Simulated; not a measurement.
# Al_Si (0) in a 126-atom cell of Si3N4 (P6_3/m)

How does the lattice of Si3N4 (P6_3/m) respond to Al_Si at charge 0, and which states lie at the filling edge? The model is a cell of 126 host atoms with 1 Si taken out and 1 Al put in.

Calculated with an electronic-structure code; plane-wave PAW DFT, PBEsol; relaxation and single points of a defect supercell.

### 1. Set-up

The cell holds 126 atoms: 53 Si, 72 N and 1 Al. Cell: a = 13.206 Å, b = 13.206 Å, c = 8.731 Å, α = 90.0°, β = 90.0°, γ = 120.0°. It derives from Si3N4 (space group P6_3/m). Nearest the centre at fractional (0.353, 0.473, 0.583): Al44 at 0.00 Å, N62 at 1.73 Å, N113 at 1.74 Å, N71 at 1.74 Å, N67 at 1.74 Å, Si86 at 2.91 Å, Si2 at 2.91 Å, Si56 at 3.00 Å.

Screening for the image-charge correction: ε∞ = (4.29, 4.29, 4.37), ε0 = (8.29, 8.29, 8.25), from a response run on this crystal (DFPT, PBEsol) at that run's own cell.

The cell's shortest repeat is 8.7 Å.

The total moment is held at 1 μB.

### 2. Geometry, PBEsol

Random displacements of about 0.05 Å break the site symmetry at the start, so that the relaxation can reach a distorted minimum if there is one. Forces are taken at one point at (¼, ¼, ¼). The electron count is odd, so at least one spin is unpaired; this run locks the moment at 1 μB.

Input file q0_M1.relax/input.yaml:

```yaml
crystal:
  lattice:
    - [11.43668588, 6.60297367, 0.0]
    - [-11.43668588, 6.60297367, 0.0]
    - [0.0, 0.0, 8.73076733]
  atoms:
    - { symbol: Si, position: [0.01950046, 0.80655545, 0.25] }
    - { symbol: Si, position: [0.3528338, 0.47322211, 0.25] }
    - { symbol: Si, position: [0.68616713, 0.13988878, 0.25] }
    - { symbol: Si, position: [0.21294502, 0.01950046, 0.08333333] }
    - { symbol: Si, position: [0.54627835, 0.68616713, 0.08333333] }
    - { symbol: Si, position: [0.87961168, 0.3528338, 0.08333333] }
    - { symbol: Si, position: [0.13988878, 0.45372165, 0.08333333] }
    - { symbol: Si, position: [0.47322211, 0.12038832, 0.08333333] }
    - { symbol: Si, position: [0.80655545, 0.78705498, 0.08333333] }
    - { symbol: Si, position: [0.19344455, 0.21294502, 0.25] }
    - { symbol: Si, position: [0.52677789, 0.87961168, 0.25] }
    - { symbol: Si, position: [0.86011122, 0.54627835, 0.25] }
    - { symbol: Si, position: [0.12038832, 0.6471662, 0.25] }
    - { symbol: Si, position: [0.45372165, 0.31383287, 0.25] }
    - { symbol: Si, position: [0.78705498, 0.98049954, 0.25] }
    - { symbol: Si, position: [0.31383287, 0.86011122, 0.08333333] }
    - { symbol: Si, position: [0.6471662, 0.52677789, 0.08333333] }
    - { symbol: Si, position: [0.98049954, 0.19344455, 0.08333333] }
    - { symbol: "N", position: [0.0, 0.66666667, 0.25] }
    - { symbol: "N", position: [0.33333333, 0.33333333, 0.25] }
    - { symbol: "N", position: [0.66666667, 0.0, 0.25] }
    - { symbol: "N", position: [0.0, 0.33333333, 0.08333333] }
    - { symbol: "N", position: [0.33333333, 0.0, 0.08333333] }
    - { symbol: "N", position: [0.66666667, 0.66666667, 0.08333333] }
    - { symbol: "N", position: [0.21345843, 0.45653274, 0.25] }
    - { symbol: "N", position: [0.54679176, 0.12319941, 0.25] }
    - { symbol: "N", position: [0.8801251, 0.78986608, 0.25] }
    - { symbol: "N", position: [0.09025902, 0.8801251, 0.08333333] }
    - { symbol: "N", position: [0.42359235, 0.54679176, 0.08333333] }
    - { symbol: "N", position: [0.75692569, 0.21345843, 0.08333333] }
    - { symbol: "N", position: [0.12319941, 0.57640765, 0.08333333] }
    - { symbol: "N", position: [0.45653274, 0.24307431, 0.08333333] }
    - { symbol: "N", position: [0.78986608, 0.90974098, 0.08333333] }
    - { symbol: "N", position: [0.21013392, 0.09025902, 0.25] }
    - { symbol: "N", position: [0.54346726, 0.75692569, 0.25] }
    - { symbol: "N", position: [0.87680059, 0.42359235, 0.25] }
    - { symbol: "N", position: [0.1198749, 0.21013392, 0.08333333] }
    - { symbol: "N", position: [0.45320824, 0.87680059, 0.08333333] }
    - { symbol: "N", position: [0.78654157, 0.54346726, 0.08333333] }
    - { symbol: "N", position: [0.24307431, 0.78654157, 0.25] }
    - { symbol: "N", position: [0.57640765, 0.45320824, 0.25] }
    - { symbol: "N", position: [0.90974098, 0.1198749, 0.25] }
    - { symbol: Si, position: [0.01950046, 0.80655545, 0.58333333] }
    - { symbol: Al, position: [0.3528338, 0.47322211, 0.58333333] }
    - { symbol: Si, position: [0.68616713, 0.13988878, 0.58333333] }
    - { symbol: Si, position: [0.21294502, 0.01950046, 0.41666667] }
    - { symbol: Si, position: [0.54627835, 0.68616713, 0.41666667] }
    - { symbol: Si, position: [0.87961168, 0.3528338, 0.41666667] }
    - { symbol: Si, position: [0.13988878, 0.45372165, 0.41666667] }
    - { symbol: Si, position: [0.47322211, 0.12038832, 0.41666667] }
    - { symbol: Si, position: [0.80655545, 0.78705498, 0.41666667] }
    - { symbol: Si, position: [0.19344455, 0.21294502, 0.58333333] }
    - { symbol: Si, position: [0.52677789, 0.87961168, 0.58333333] }
    - { symbol: Si, position: [0.86011122, 0.54627835, 0.58333333] }
    - { symbol: Si, position: [0.12038832, 0.6471662, 0.58333333] }
    - { symbol: Si, position: [0.45372165, 0.31383287, 0.58333333] }
    - { symbol: Si, position: [0.78705498, 0.98049954, 0.58333333] }
    - { symbol: Si, position: [0.31383287, 0.86011122, 0.41666667] }
    - { symbol: Si, position: [0.6471662, 0.52677789, 0.41666667] }
    - { symbol: Si, position: [0.98049954, 0.19344455, 0.41666667] }
    - { symbol: "N", position: [0.0, 0.66666667, 0.58333333] }
    - { symbol: "N", position: [0.33333333, 0.33333333, 0.58333333] }
    - { symbol: "N", position: [0.66666667, 0.0, 0.58333333] }
    - { symbol: "N", position: [0.0, 0.33333333, 0.41666667] }
    - { symbol: "N", position: [0.33333333, 0.0, 0.41666667] }
    - { symbol: "N", position: [0.66666667, 0.66666667, 0.41666667] }
    - { symbol: "N", position: [0.21345843, 0.45653274, 0.58333333] }
    - { symbol: "N", position: [0.54679176, 0.12319941, 0.58333333] }
    - { symbol: "N", position: [0.8801251, 0.78986608, 0.58333333] }
    - { symbol: "N", position: [0.09025902, 0.8801251, 0.41666667] }
    - { symbol: "N", position: [0.42359235, 0.54679176, 0.41666667] }
    - { symbol: "N", position: [0.75692569, 0.21345843, 0.41666667] }
    - { symbol: "N", position: [0.12319941, 0.57640765, 0.41666667] }
    - { symbol: "N", position: [0.45653274, 0.24307431, 0.41666667] }
    - { symbol: "N", position: [0.78986608, 0.90974098, 0.41666667] }
    - { symbol: "N", position: [0.21013392, 0.09025902, 0.58333333] }
    - { symbol: "N", position: [0.54346726, 0.75692569, 0.58333333] }
    - { symbol: "N", position: [0.87680059, 0.42359235, 0.58333333] }
    - { symbol: "N", position: [0.1198749, 0.21013392, 0.41666667] }
    - { symbol: "N", position: [0.45320824, 0.87680059, 0.41666667] }
    - { symbol: "N", position: [0.78654157, 0.54346726, 0.41666667] }
    - { symbol: "N", position: [0.24307431, 0.78654157, 0.58333333] }
    - { symbol: "N", position: [0.57640765, 0.45320824, 0.58333333] }
    - { symbol: "N", position: [0.90974098, 0.1198749, 0.58333333] }
    - { symbol: Si, position: [0.01950046, 0.80655545, 0.91666667] }
    - { symbol: Si, position: [0.3528338, 0.47322211, 0.91666667] }
    - { symbol: Si, position: [0.68616713, 0.13988878, 0.91666667] }
    - { symbol: Si, position: [0.21294502, 0.01950046, 0.75] }
    - { symbol: Si, position: [0.54627835, 0.68616713, 0.75] }
    - { symbol: Si, position: [0.87961168, 0.3528338, 0.75] }
    - { symbol: Si, position: [0.13988878, 0.45372165, 0.75] }
    - { symbol: Si, position: [0.47322211, 0.12038832, 0.75] }
    - { symbol: Si, position: [0.80655545, 0.78705498, 0.75] }
    - { symbol: Si, position: [0.19344455, 0.21294502, 0.91666667] }
    - { symbol: Si, position: [0.52677789, 0.87961168, 0.91666667] }
    - { symbol: Si, position: [0.86011122, 0.54627835, 0.91666667] }
    - { symbol: Si, position: [0.12038832, 0.6471662, 0.91666667] }
    - { symbol: Si, position: [0.45372165, 0.31383287, 0.91666667] }
    - { symbol: Si, position: [0.78705498, 0.98049954, 0.91666667] }
    - { symbol: Si, position: [0.31383287, 0.86011122, 0.75] }
    - { symbol: Si, position: [0.6471662, 0.52677789, 0.75] }
    - { symbol: Si, position: [0.98049954, 0.19344455, 0.75] }
    - { symbol: "N", position: [0.0, 0.66666667, 0.91666667] }
    - { symbol: "N", position: [0.33333333, 0.33333333, 0.91666667] }
    - { symbol: "N", position: [0.66666667, 0.0, 0.91666667] }
    - { symbol: "N", position: [0.0, 0.33333333, 0.75] }
    - { symbol: "N", position: [0.33333333, 0.0, 0.75] }
    - { symbol: "N", position: [0.66666667, 0.66666667, 0.75] }
    - { symbol: "N", position: [0.21345843, 0.45653274, 0.91666667] }
    - { symbol: "N", position: [0.54679176, 0.12319941, 0.91666667] }
    - { symbol: "N", position: [0.8801251, 0.78986608, 0.91666667] }
    - { symbol: "N", position: [0.09025902, 0.8801251, 0.75] }
    - { symbol: "N", position: [0.42359235, 0.54679176, 0.75] }
    - { symbol: "N", position: [0.75692569, 0.21345843, 0.75] }
    - { symbol: "N", position: [0.12319941, 0.57640765, 0.75] }
    - { symbol: "N", position: [0.45653274, 0.24307431, 0.75] }
    - { symbol: "N", position: [0.78986608, 0.90974098, 0.75] }
    - { symbol: "N", position: [0.21013392, 0.09025902, 0.91666667] }
    - { symbol: "N", position: [0.54346726, 0.75692569, 0.91666667] }
    - { symbol: "N", position: [0.87680059, 0.42359235, 0.91666667] }
    - { symbol: "N", position: [0.1198749, 0.21013392, 0.75] }
    - { symbol: "N", position: [0.45320824, 0.87680059, 0.75] }
    - { symbol: "N", position: [0.78654157, 0.54346726, 0.75] }
    - { symbol: "N", position: [0.24307431, 0.78654157, 0.91666667] }
    - { symbol: "N", position: [0.57640765, 0.45320824, 0.91666667] }
    - { symbol: "N", position: [0.90974098, 0.1198749, 0.91666667] }
  host:
    repeats: [1, 1, 3]
    atoms:
      - { symbol: Si, position: [0.01950046, 0.80655545, 0.75] }
      - { symbol: Si, position: [0.3528338, 0.47322211, 0.75] }
      # ... 40 more atoms of the perfect host
basis:
  ecutwfc: 420
  xc_grid: 2
hamiltonian:
  xc: pbesol
  pseudopotentials: { kind: paw, paw: { folder: soft_1 }, xc_functional: pbe }
kpoints:
  mp_grid: { grid: [1, 1, 1], shift: [0.25, 0.25, 0.25] }
magnetization:
  spin_polarized: true
  initial_magnetization: 1
  spin_locking: { lock_magnetization: hard }
scf:
  occupations: { method: fixed }
  max_iter: 60
output:
  forces: true
  charged_corrections:
    epsilon: [4.29, 4.29, 4.37]
    static_epsilon: [8.29, 8.29, 8.25]
    defect_position: [0.352834, 0.473222, 0.583333]
relax:
  f_tol: 0.02
  max_steps: 80
  random_displacement: { amplitude: 0.05, seed: 5797 }
checkpoint:
  write: "../q0_M1.relax.run"
  compress: false
  write_wavefunctions: true
  write_every: 100000
```

Command:

```console
$ dft run input.yaml --threads 8 --pin off --max-ram 22609MiB --backend cpu --events-out ev --progress --plain --runs-dir out
```

Numbers of over 12 decimals in the logs are rounded to 6 here.

Output:

```text
[... repeated set-up lines and file paths are left out, and long positions are rounded to six places ...]
Engine: dft, aarch64-unknown-linux-gnu
Pseudopotentials: kind: paw
Pseudopotential: Si, paw, valence charge 4, recommended cutoff 420 eV (normal), soft_1/Si.paw
Pseudopotential: N, paw, valence charge 5, recommended cutoff 420 eV (normal), soft_1/N.paw
Pseudopotential: Al, paw, valence charge 3, recommended cutoff 420 eV (normal), soft_1/Al.paw
Functional definition: PBEsol
  exchange = pbesol_x
  correlation = pbesol_c
Crystal: 126 atoms, lattice volume = 1318.628 Å³
Basis set: ecut = 420 eV, 25805 PW (Γ), exchange–correlation on 180×180×120 points (8 copies of the dense FFT grid, shifted against one another)
Bands: 414, of which v1, the nominal top of the filled ones, is band 288 counted from 1 (287 counted from 0)
Symmetry: 1 space group operations
k-points: 1
Non-local potential: Si, projectors of the file, l = 0: 2, l = 1: 2, l = 2: 1
Non-local potential: N, projectors of the file, l = 0: 2, l = 1: 2, l = 2: 1
Non-local potential: Al, projectors of the file, l = 0: 2, l = 1: 2, l = 2: 1
PAW form: soft (Blöchl's): semilocal exchange-correlation on the pseudo side does not see the compensation charge
PAW frozen core: Si, regenerated for the run's functional, and the local potential with it (the file was generated under x = pbe(κ = 0.804, μ = 0.219515), c = pbe(β = 0.066725))
PAW frozen core: N, regenerated for the run's functional, and the local potential with it (the file was generated under x = pbe(κ = 0.804, μ = 0.219515), c = pbe(β = 0.066725))
PAW frozen core: Al, regenerated for the run's functional, and the local potential with it (the file was generated under x = pbe(κ = 0.804, μ = 0.219515), c = pbe(β = 0.066725))
PAW one-centre angular grid: Si, 110 points (default); XC on 64 Gauss nodes
PAW one-centre angular grid: N, 110 points (default); XC on 64 Gauss nodes
PAW one-centre angular grid: Al, 110 points (default); XC on 64 Gauss nodes
Initial density: superposition of atomic densities (chi_scale 0.1, normalization cell, long waves kept (reshape's long-wave potential 0.04 eV rms))
Starting moments: Σ|m| = 1 μB on 126 of 126 sites
Initial wavefunctions: pseudopotential atomic-orbital guess
Functional: x = pbesol(κ = 0.804, μ = 0.123457), c = pbesol(β = 0.046)
SCF iter   1: F=—  HF=-60957.008519 eV  |F-HF|=—  |Δ(HF+E_count)|=         —  Δρ=7.43e-2 (↑7.43e-2 ↓7.37e-2)  dr2=3.07e2  dr2_m=5.13e-2  M=1.000 μB ∫|m|=1.010 μB  β_m=0.30  ethr=3.10e-3  ⟨swp⟩=7.0  Hψ=3292  notcnv=0  defer=242
preconditioner: auto → Resta (q_TF=auto, 2.376 Å⁻¹)  ε∞=3.6  [insulator: Δε(μ)=0.037 eV  Ē_g=15.350 eV  n_scr=282 (ndim 8)  ℏωp=24.5 eV  f_vac=0.010  ε∞_Penn≈3.6]
spin=Collinear: Resta preconditioning applied to the charge; magnetization (m = ρ↑ − ρ↓) channel mixes plain (no charge-response kernel on spin).
SCF iter   2: F=—  HF=-60882.895444 eV  |F-HF|=—  |Δ(HF+E_count)|=    7.41e1  Δρ=3.79e-2 (↑3.79e-2 ↓3.78e-2)  dr2=7.75e1  dr2_m=4.86e-2  M=1.000 μB ∫|m|=1.038 μB  β_m=0.44  ethr=3.10e-3  ⟨swp⟩=3.0  Hψ=1431  notcnv=0  defer=245
SCF iter   3: F=—  HF=-60861.089363 eV  |F-HF|=—  |Δ(HF+E_count)|=    2.18e1  Δρ=1.53e-2 (↑1.42e-2 ↓1.53e-2)  dr2=6.30e0  dr2_m=7.07e-2  M=1.000 μB ∫|m|=1.081 μB  β_m=0.62  ethr=3.10e-3  ⟨swp⟩=3.5  Hψ=1180  notcnv=0  defer=246
SCF iter   4: F=—  HF=-60860.713979 eV  |F-HF|=—  |Δ(HF+E_count)|=   3.75e-1  Δρ=1.12e-2 (↑5.86e-3 ↓1.12e-2)  dr2=4.39e0  dr2_m=1.74e-1  M=1.000 μB ∫|m|=1.118 μB  β_m=0.55  ethr=1.10e-3  ⟨swp⟩=2.5  Hψ=1287  notcnv=0  defer=248
SCF iter   5: F=—  HF=-60860.106010 eV  |F-HF|=—  |Δ(HF+E_count)|=   6.08e-1  Δρ=4.67e-3 (↑1.73e-3 ↓4.67e-3)  dr2=6.21e-1  dr2_m=4.49e-2  M=1.000 μB ∫|m|=1.095 μB  β_m=0.49  ethr=7.64e-4  ⟨swp⟩=2.5  Hψ=1036  notcnv=0  defer=248
SCF iter   6: F=—  HF=-60860.054739 eV  |F-HF|=—  |Δ(HF+E_count)|=   5.13e-2  Δρ=3.95e-3 (↑9.29e-4 ↓3.95e-3)  dr2=3.89e-1  dr2_m=4.36e-2  M=1.000 μB ∫|m|=1.100 μB  β_m=0.53  ethr=1.08e-4  ⟨swp⟩=2.5  Hψ=1154  notcnv=0  defer=249
SCF iter   7: F=—  HF=-60860.075164 eV  |F-HF|=—  |Δ(HF+E_count)|=   2.04e-2  Δρ=3.99e-3 (↑8.83e-4 ↓3.99e-3)  dr2=4.26e-1  dr2_m=3.90e-2  M=1.000 μB ∫|m|=1.103 μB  β_m=0.42  ethr=6.77e-5  ⟨swp⟩=2.0  Hψ=1022  notcnv=0  defer=249
SCF iter   8: F=—  HF=-60860.061999 eV  |F-HF|=—  |Δ(HF+E_count)|=   1.32e-2  Δρ=2.70e-3 (↑5.30e-4 ↓2.70e-3)  dr2=1.75e-1  dr2_m=1.98e-2  M=1.000 μB ∫|m|=1.094 μB  β_m=0.47  ethr=6.77e-5  ⟨swp⟩=2.0  Hψ=587  notcnv=0  defer=249
SCF iter   9: F=—  HF=-60860.070435 eV  |F-HF|=—  |Δ(HF+E_count)|=   8.44e-3  Δρ=4.54e-3 (↑3.25e-4 ↓4.54e-3)  dr2=4.82e-1  dr2_m=5.90e-2  M=1.000 μB ∫|m|=1.104 μB  β_m=0.39  ethr=3.04e-5  ⟨swp⟩=2.5  Hψ=1026  notcnv=0  defer=249  recentre
SCF iter  10: F=—  HF=-60860.065383 eV  |F-HF|=—  |Δ(HF+E_count)|=   5.05e-3  Δρ=2.26e-3 (↑2.49e-4 ↓2.26e-3)  dr2=1.13e-1  dr2_m=1.52e-2  M=1.000 μB ∫|m|=1.096 μB  β_m=0.40  ethr=3.04e-5  ⟨swp⟩=2.0  Hψ=805  notcnv=0  defer=249
SCF iter  11: F=—  HF=-60860.065038 eV  |F-HF|=—  |Δ(HF+E_count)|=   3.44e-4  Δρ=1.40e-3 (↑1.05e-4 ↓1.40e-3)  dr2=4.25e-2  dr2_m=5.94e-3  M=1.000 μB ∫|m|=1.093 μB  β_m=0.52  ethr=1.96e-5  ⟨swp⟩=1.5  Hψ=587  notcnv=0  defer=249
[...]
SCF iter  33: F=-60860.064187 eV  HF=-60860.064187 eV  |F-HF|=2.88e-7  |Δ(HF+E_count)|=  5.68e-10  Δρ=4.03e-6 (↑6.82e-8 ↓4.03e-6)  dr2=3.54e-7  dr2_m=4.90e-8  M=1.000 μB ∫|m|=1.083 μB  ethr=1.25e-10  ⟨swp⟩=1.0  Hψ=836  notcnv=0
at 3 of the mixer's solves, the last at iteration 27, it left a direction of its history that read negative out of its fit and stepped the other way along it
SCF 1 converged in 33 iterations: F = -60860.064187 eV  dr2 = 3.54e-7
  greatest PAW one-centre occupation: 0.801 electrons in one spin orbital (limit 2), on the N atom at site 61 (counted from 0), in its partial waves of l = 0
relax step   1: F+E_penalty+E_count = -60860.06418668 eV  Δ(F+E_penalty+E_count) = +0.000e0 eV  max|allowed force component| = 4.176e0 eV/Å  Δτ_max = 0.0000 Å  (33 SCF iters, dr2 threshold 1.00e-5 eV, accepted)
[...]
relax step   2: F+E_penalty+E_count = -60863.77970126 eV  Δ(F+E_penalty+E_count) = -3.716e0 eV  max|allowed force component| = 2.306e0 eV/Å  Δτ_max = 0.0704 Å  (11 SCF iters, dr2 threshold 1.00e-4 eV, accepted)
relax step   3: F+E_penalty+E_count = -60865.79586179 eV  Δ(F+E_penalty+E_count) = -2.016e0 eV  max|allowed force component| = 2.242e-1 eV/Å  Δτ_max = 0.0738 Å  (9 SCF iters, dr2 threshold 1.00e-4 eV, accepted)
relax step   4: F+E_penalty+E_count = -60865.81870116 eV  Δ(F+E_penalty+E_count) = -2.284e-2 eV  max|allowed force component| = 9.348e-2 eV/Å  Δτ_max = 0.0262 Å  (10 SCF iters, dr2 threshold 3.14e-6 eV, accepted)
relax step   5: F+E_penalty+E_count = -60865.82110455 eV  Δ(F+E_penalty+E_count) = -2.403e-3 eV  max|allowed force component| = 4.176e-2 eV/Å  Δτ_max = 0.0050 Å  (10 SCF iters, dr2 threshold 5.46e-7 eV, accepted)
[...]
relax step   6: F+E_penalty+E_count = -60865.82148760 eV  Δ(F+E_penalty+E_count) = -3.830e-4 eV  max|allowed force component| = 8.139e-3 eV/Å  Δτ_max = 0.0021 Å  (8 SCF iters, accepted)
NSCF: frozen V_eff on 1 k-points
the band table was solved once a step of the walk had ended and its energy, with any forces and stress, was formed, with the checks that follow a solve (4440 applications of the Hamiltonian). They found nothing against the state; [...]
SCF converged after 8 iterations
Stability checked in part: among states of this total moment the steps that led to this state did not find it unstable. No probe was made; neither looks for a lower state of another moment (fixed_total_moment; see scf.lower_state_search)
Magnetization: 1.0000 μB (288.0000 up, 287.0000 down)
Absolute magnetization: 1.0794 μB (∫|ρ↑−ρ↓|, with the PAW one-centre terms)
Spin contamination: 0.0007 ħ² per cell (⟨S²⟩ above its minimum at these occupations)
Per-site moments (μB) at R_I (Å): [(-3.4453597651282295e-5, 0.713636), (-0.000203746, 0.697546), (-4.407817649104546e-6, 0.713002), [... 123 left out ...]
Free energy (F): -60865.821488 eV
Harris-Foulkes:  -60865.821488 eV  (|F-HF|=7.68e-9)
Internal energy: -60865.821488 eV  (E = F + TS)
E sigma→0 (E₀):  -60865.821488 eV
Fermi energy:    7.864537 (↑ 7.846156, ↓ 7.864537) eV
--- Per-component energies (eV) ---
  E_band       = 470.574610
  E_kinetic    = 11934.431349
  E_local      = -18269.073225  (includes V_loc(G=0)·N_el)
  E_nonlocal   = 3663.453265
  E_hartree    = 6428.114217
  E_xc         = -7356.316107
  E_vxc        = -8114.028640  (∫ρ·V_xc dr)
  E_paw        = -35754.740536  (= ΣΔE_a)
  E_vpaw       = -1600.500414  (= ΣTr[D̂ρ^β])
  E_aug_tail   = 0.064573  (compensation charges beyond the density's cutoff)
  E_ewald      = -21515.469994
  E_core_change = 3.714971  (= ΣΔE_core)
  E_smearing   = -0.000000  (= −TS)
  E_closure    = -0.000000  (closes the sum)
  Σ components = -60865.821488   (vs F -60865.821488, Δ=0.00e0)
--- Forces (eV/Å), atoms counted from 1 ---
  atom   1  Si    -0.00073681    -0.00080686     0.00004840
  atom   2  Si    -0.00133200    -0.00019533    -0.00176724
  [... 41 atoms left out ...]
  atom  44  Al    -0.00806884    -0.00230566     0.00047171
  [... 7 atoms left out ...]
  atom  52  Si    -0.00133065    -0.00544763     0.00089165
  [... 3 atoms left out ...]
  atom  56  Si     0.00813908     0.00615491     0.00098532
  [... 5 atoms left out ...]
  atom  62  N      0.00024698     0.00113053    -0.00107645
  [... 4 atoms left out ...]
  atom  67  N      0.00494945     0.00601484    -0.00087938
  [... 3 atoms left out ...]
  atom  71  N      0.00371267     0.00699112     0.00097777
  [... 14 atoms left out ...]
  atom  86  Si     0.00075875    -0.00049127     0.00239877
  [... 2 atoms left out ...]
  atom  89  Si    -0.00102305    -0.00180945    -0.00179368
  [... 23 atoms left out ...]
  atom 113  N      0.00349296     0.00433597    -0.00038012
  [... 13 atoms left out ...]
  max |Σ_I F_I| component: 1.57e-5 eV/Å
--- Band table (eV) ---
  k-point 0 ↑: bands = ["-9.8775", "-9.7337", "-9.6494", "-9.2425", [... 406 left out ...] "17.1609", "17.1751", "17.1882", "17.2040"]
  k-point 0 ↓: bands = ["-9.8686", "-9.7260", "-9.6339", "-9.2327", [... 406 left out ...] "17.1665", "17.1812", "17.1936", "17.2094"]
--- Relaxed structure (6 steps of the walk, 6 accepted, 0 SCFs on fresh bases) ---
  F+E_penalty+E_count = -60865.82148760 eV   max|allowed force component| = 8.139e-3 eV/Å
  atoms:
    - { symbol: Si, position: [0.019510, 0.806632, 0.249347] }
    - { symbol: Si, position: [0.353625, 0.476194, 0.249512] }
    [... 41 atoms left out ...]
    - { symbol: Al, position: [0.354964, 0.475212, 0.582951] }
    [... 7 atoms left out ...]
    - { symbol: Si, position: [0.192707, 0.210337, 0.583180] }
    [... 3 atoms left out ...]
    - { symbol: Si, position: [0.454366, 0.312591, 0.583354] }
    [... 5 atoms left out ...]
    - { symbol: N, position: [0.332284, 0.325737, 0.583224] }
    [... 4 atoms left out ...]
    - { symbol: N, position: [0.207152, 0.455356, 0.583059] }
    [... 3 atoms left out ...]
    - { symbol: N, position: [0.428547, 0.550715, 0.406800] }
    [... 14 atoms left out ...]
    - { symbol: Si, position: [0.353584, 0.476150, 0.916353] }
    [... 2 atoms left out ...]
    - { symbol: Si, position: [0.547317, 0.687228, 0.751537] }
    [... 23 atoms left out ...]
    - { symbol: N, position: [0.428554, 0.550671, 0.759066] }
    [... 13 atoms left out ...]
```

The job ended after 5.1 min (8 threads of Arm Neoverse V2, shared host; peak memory 5.6 GiB; 39 min of CPU time).

(Part 1 of 2 ends here.)

[Logs are printed without paths, hosts, clocks, repeated set-up lines and the standing remarks that a program may print on its own settings, such as how far it seeks lower states.]

[Hosts, paths, dates, database ids (printed as entryN), source tags and the programs' standing remarks are cut or masked in the printed files.]

[A defect's name tells the site on which it was built; relaxed atoms can leave that site.]

[For some hosts the program warned that the k-mesh of the response run may be too coarse for force constants and the static dielectric constant; such warnings are not shown here.]
